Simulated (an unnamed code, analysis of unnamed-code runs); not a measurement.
# Where Na_i (8-fold void) puts its levels in the gap of NaF (Fm-3m)

Wanted: the transition levels of a self-interstitial in NaF (Fm-3m), from a cell of 54 host atoms with 1 Na put in.

Program: the unnamed code. Level of theory: place-levels on PBEsol runs: charge-transition levels and formation energies with image-charge correction and potential alignment at the atomic sites; PAW set soft_1. Results are calculated unless marked as measured.

### 1. Starting point

The cell holds 55 atoms: 28 Na and 27 F. Cell: a = 9.817 Å, b = 9.817 Å, c = 9.817 Å, α = 60.0°, β = 60.0°, γ = 60.0°. It derives from NaF (space group Fm-3m). Nearest the centre at fractional (0.250, 0.250, 0.917): Na55 at 0.00 Å, F2 at 2.00 Å, Na25 at 2.00 Å, F24 at 2.00 Å, F12 at 2.00 Å, Na7 at 2.00 Å, Na19 at 2.00 Å, Na29 at 2.00 Å.

The host's dielectric constants go in as inputs: 1.89 for the electrons alone, 5.29 with the ions, from a response run on this crystal (DFPT, PBEsol) at that run's own cell.

The cell's shortest repeat is 9.8 Å.

### 2. What was run first

Levels follow from differences of total energies between charge states, each relaxed by itself.

Each atom starts 0.05 Å or so off its site in a random direction: a symmetric start keeps its symmetry, and would miss off-centre moves and Jahn–Teller distortions. Forces are taken at the zone centre alone. The cell holds 1 electron more than the neutral one, with a uniform background that keeps it neutral on the whole.

The sampling was tested on the host first: at the k-points planned (1x1x1 Gamma-centred) its energy lies 0.003 eV an atom from the dense-mesh value, under the bound of 0.02 eV set for this test; that bounds the host's error, not the defect's.

One of the inputs; charge, spin and start change from state to state.

The input, qm1.relax_smeared/input.yaml:

```yaml
crystal:
  lattice:
    - [0.0, 6.94172331, 6.94172331]
    - [6.94172331, 0.0, 6.94172331]
    - [6.94172331, 6.94172331, 0.0]
  atoms:
    - { symbol: Na, position: [0.0, 0.0, 0.0] }
    - { symbol: F, position: [0.16666667, 0.16666667, 0.16666667] }
    - { symbol: Na, position: [0.0, 0.0, 0.33333333] }
[... 2 atom lines left out ...]
    - { symbol: F, position: [0.16666667, 0.16666667, 0.83333333] }
    - { symbol: Na, position: [0.0, 0.33333333, 0.0] }
    - { symbol: F, position: [0.16666667, 0.5, 0.16666667] }
    - { symbol: Na, position: [0.0, 0.33333333, 0.33333333] }
[... 2 atom lines left out ...]
    - { symbol: F, position: [0.16666667, 0.5, 0.83333333] }
    - { symbol: Na, position: [0.0, 0.66666667, 0.0] }
[... 5 atom lines left out ...]
    - { symbol: Na, position: [0.33333333, 0.0, 0.0] }
    - { symbol: F, position: [0.5, 0.16666667, 0.16666667] }
    - { symbol: Na, position: [0.33333333, 0.0, 0.33333333] }
[... 2 atom lines left out ...]
    - { symbol: F, position: [0.5, 0.16666667, 0.83333333] }
    - { symbol: Na, position: [0.33333333, 0.33333333, 0.0] }
[... 3 atom lines left out ...]
    - { symbol: Na, position: [0.33333333, 0.33333333, 0.66666667] }
    - { symbol: F, position: [0.5, 0.5, 0.83333333] }
[... 1 atom line left out ...]
    - { symbol: F, position: [0.5, 0.83333333, 0.16666667] }
[... 2 atom lines left out ...]
    - { symbol: Na, position: [0.33333333, 0.66666667, 0.66666667] }
[... 1 atom line left out ...]
    - { symbol: Na, position: [0.66666667, 0.0, 0.0] }
[... 6 atom lines left out ...]
    - { symbol: F, position: [0.83333333, 0.5, 0.16666667] }
[... 10 atom lines left out ...]
    - { symbol: Na, position: [0.25, 0.25, 0.916667] }
  host:
    repeats: [3, 3, 3]
    atoms:
      - { symbol: Na, position: [0.0, 0.0, 0.0] }
      - { symbol: F, position: [0.5, 0.5, 0.5] }
total_charge: -1
basis:
  ecutwfc: 420
  xc_grid: 2
hamiltonian:
  xc: pbesol
  pseudopotentials: { kind: paw, paw: { folder: soft_1 }, xc_functional: pbe }
kpoints:
  mp_grid: { grid: [1, 1, 1] }
scf:
  occupations: { method: fermi_dirac, width: 0.01 }
  max_iter: 100
output:
  forces: true
  charged_corrections:
    epsilon: 1.89
    static_epsilon: 5.29
    defect_position: [0.25, 0.25, 0.916667]
relax:
  f_tol: 0.01
  max_steps: 80
  random_displacement: { amplitude: 0.05, seed: 7741 }
checkpoint:
  write: "../qm1.relax_smeared.run"
  compress: false
  write_wavefunctions: true
  write_every: 100000
```

Launch:

```console
$ dft run input.yaml --threads 4 --pin off --max-ram 11304MiB --backend cpu --events-out ev --progress --plain --runs-dir out
```

The run of this state that the levels use, under PBEsol:

The input, qm1.point/input.yaml:

```yaml
crystal:
  checkpoint: "../qm1.relax_smeared.run"
  host: checkpoint
total_charge: -1
basis:
  ecutwfc: 420
  xc_grid: 2
hamiltonian:
  xc: pbesol
  pseudopotentials: { kind: paw, paw: { folder: soft_1 }, xc_functional: pbe }
kpoints:
  mp_grid: { grid: [1, 1, 1] }
scf:
  occupations: { method: fermi_dirac, width: 0.01 }
  max_iter: 100
output:
  forces: true
  eigenvalues: true
  charged_corrections:
    epsilon: 1.89
    static_epsilon: 5.29
    defect_position: [0.25, 0.25, 0.916667]
  eigenstates: { localisation: true }
  populations: true
  band_densities: [{ bands: [v1, v1] }, { bands: [c1, c1] }]
  write_density: true
  write_potential: true
  volumetric_format: npy
  elf: true
checkpoint:
  read: "../qm1.relax_smeared.run"
  write: "../qm1.point.run"
  compress: false
  write_wavefunctions: false
  write_every: 100000
```

Relaxations under PBEsol at the zone centre alone; times on 4 threads of Arm Neoverse V1, shared host:

```
charge  moment (μB)  occupations    outcome  steps  largest displacement against the far atoms (Å)  time
    −1            0  fermi-dirac  converged      5                                            0.41  19 s
     0            1  fermi-dirac  converged      5                                            0.40  39 s
```

Single points under PBEsol at the zone centre alone; times on 4 threads of Arm Neoverse V1, shared host:

```csv
charge,moment (μB),occupations,outcome,time
−1,0,fermi-dirac,converged,3.8 s
0,1,fermi-dirac,converged,12 s
```

Distances (Å) from Na55 to the nearest atoms after relaxation with PBEsol:

```
charge  moment (μB)      1.      2.      3.      4.       5.       6.
    −1            0  F 2.07  F 2.07  F 2.07  F 2.07  Na 2.41  Na 2.41
     0            1  F 2.06  F 2.06  F 2.06  F 2.06  Na 2.40  Na 2.40
```

### 3. place-levels, PBEsol

A charged cell interacts with its images and the background, and its potential has another zero than the host's. place-levels removes the first by a point-charge model, screened by the static dielectric constant since the ions have relaxed around the charge, and the second by comparing potentials at atoms far from the defect.

The host is a run of the defect-free crystal in the same cutoffs, grids and k-points, so that basis and sampling errors cancel in part in the differences. The host is run in a cell of 2 atoms on a matching mesh. Its band edges are searched through the zone by a band path, so the gap is smaller than, or equal to, that on the mesh. Chemical potentials are energies per atom of Na (bcc), run with the same functional and cutoff.

The input, levels.point.yaml:

```yaml
host:
  run: host.point.run
states: [qm1.point.run, q0_M1.point.run]
geometry_from:
  qm1.point.run: qm1.relax_smeared.run
  q0_M1.point.run: q0_M1.relax_smeared.run
chemical_potentials:
  Na:
    energy: -1475.868459
    dataset: <sha256 of the dataset>
epsilon: 1.89
static_epsilon: 5.29
vertical:
  - { from: qm1.point.run, to: qm1.point_neutral.run }
```

Launch:

```console
$ dft place-levels levels.point.yaml -- --threads 4 --pin off --max-ram 11304MiB
```

Numbers of over 12 decimals in the logs are rounded to 6 here.

The log of the run:

```text
[... repeated set-up lines and file paths are left out, and long positions are rounded to six places ...]
(0/-1) 6.242 eV above the valence edge, in the conduction band
formation energy of charge 0: +3.180 eV with the Fermi level at the valence edge
formation energy of charge -1: +9.422 eV with the Fermi level at the valence edge
vertical -1 to 0: no energy, since no alignment is typed
  the change from vertical[0].from (qm1.point.run) to vertical[0].to (qm1.point_neutral.run): by its potential at epsilon 1.89 it stands at 0.284 0.285 0.950, with an rms radius of about 4.9 Å (2.8 2.8 2.8 Å across the planes of the cell's vectors); [...]
  edges by pbesol, gap 6.195 eV; the host is sampled to repeats of 9.82 Å
  the defect's cells are sampled to repeats of 9.82 Å, like sampling
  charge 0: +0.000 eV for its dipole among its images, +0.000 omitted
  charge -1: -62996.4355 eV with its correction of +0.002 eV, at epsilon 5.29, aligned at sites: +0.4476 eV, mean over 22 atomic sites at or beyond 4.91 Å from the defect at [0.2500, 0.2500, 0.9167], with +0.000000 for the charge's moments and without [...]
  of states[1] (q0_M1.point.run): its only k-point is the zone centre, where a defect's energies can be off by tenths of an eV or more: see "From the zone centre to a mesh" in the quickstart; [...]
  of states[0] (qm1.point.run): it parts from the run at its places by a charge that spreads by about 2.8 Å along one vector (1.4 Å or more is wide), by its potential at epsilon 1.89, taken for that of held ions (one typed too small widens it), where the cell [...]
  of vertical[0].from (qm1.point.run): its only k-point is the zone centre, where a defect's energies can be off by tenths of an eV or more: see "From the zone centre to a mesh" in the quickstart; [...]
  of vertical[0].to (qm1.point_neutral.run): its only k-point is the zone centre, where a defect's energies can be off by tenths of an eV or more: see "From the zone centre to a mesh" in the quickstart; [...]
```

Wall time 0.19 s (4 threads of Arm Neoverse V1, shared host).

Levels between the charges placed, in eV above the valence top:

```
        gap (eV)  (0/−1)
PBEsol      6.20    6.24
```

Corrections by state:

```
charge  moment (μB)  image terms and alignment (eV)  band filling (eV)  ε used  over the lowest of its charge, as the program ranks them, band filling apart (eV)
     0          1.0                           0.000                  -       -                                                                              0.000
    −1          0.0                           0.002                  -    5.29                                                                              0.000
```

The charged structures listed were also run neutral, and place-levels reads from each pair, by the potential or the spins, how wide the charge is by which they differ; that can be the carrier of either run.

```csv
charge,rms radius (Å),spread where it is widest against the cell (Å),wide from (Å),reading
−1,4.9,2.85,1.39,wide
```

The neutral runs of these pairs need not share the spin of the lowest neutral state, and very wide values only mean spread over the cell.

From the program's caveats on the states, each cut to its opening words:

- charge 0 (1 μB), −1: its only k-point is the zone centre, where a defect's energies can be off by tenths of an eV or more
- charge 0 (1 μB): its alignment with the host at atomic sites is doubtful: the mean over the far sites moves by -0.1376 eV from their farther parts to their nearer, more than [...]
- charge 0 (1 μB): its displacements don't fall off away from the defect: farther atoms stand 0.022 Å off the host's places
- charge 0 (1 μB): flagged: stability check not made
- charge −1: it parts from the run at its places by a charge that spreads by about 2.8 Å along one vector (1.4 Å or more is wide), by its potential at epsilon 1.89, taken [...]
- charge −1: its alignment with the host at atomic sites is doubtful: the mean over the far sites moves by -0.1800 eV from their farther parts to their nearer, more than [...]
- charge −1: its displacements don't fall off away from the defect: farther atoms stand 0.023 Å off the host's places

Formation energies (eV), elemental references (Δμ(Na) = 0.00 eV):

```csv
charge,Fermi level at the valence top,at the conduction bottom
0,3.18,3.18
−1,9.42,3.23
```

### 4. Summary of results

```
gap of the host                                                             : 6.20 eV (PBEsol)
level (0/minus 1)                                                           : 6.24 eV above the valence top, past the conduction bottom
lowest of the charges placed, just above the valence top (0.02 eV)          : 0
lowest of the charges placed, just below the conduction bottom (0.02 eV)    : 0
lowest formation energy at mid-gap of the charges run, elemental references : 3.18 eV
```

**Reading.** Of the charges placed (−1 and 0), 0 is the lowest from 0.02 eV above the valence top to 0.02 eV below the conduction bottom, a gap of 6.20 eV. (0/−1) lies 0.05 eV from a band edge, less than the doubt on such levels. Charges above 0 were not placed, so these runs say nothing of levels that involve them. States placed: 0 at 1 μB; −1 at 0 μB. Other spin states or structures, where not listed, weren't placed. The program doubts the alignment of potentials for at least one state, a sign that the cell is small. Limits: sampling at the zone centre alone can move energies of charged and open-shell states by tenths of an eV or more in cells of this size; PBEsol makes the gap too small and tends to spread out bound carriers; where a gas molecule sets a chemical potential or the host's formation energy, its binding is uncorrected.

[Logs are printed without paths, hosts, clocks, repeated set-up lines and the standing remarks that a program may print on its own settings, such as how far it seeks lower states.]

[Hosts, paths, dates, database ids (printed as entryN), source tags and the programs' standing remarks are cut or masked in the printed files.]

[Where a table of states has a column of steps, it counts the stored structures, which are thinned; the runs took as many ionic steps or more.]

[A defect's name tells the site on which it was built; relaxed atoms can leave that site.]

[For some hosts the program warned that the k-mesh of the response run may be too coarse for force constants and the static dielectric constant; such warnings are not shown here.]
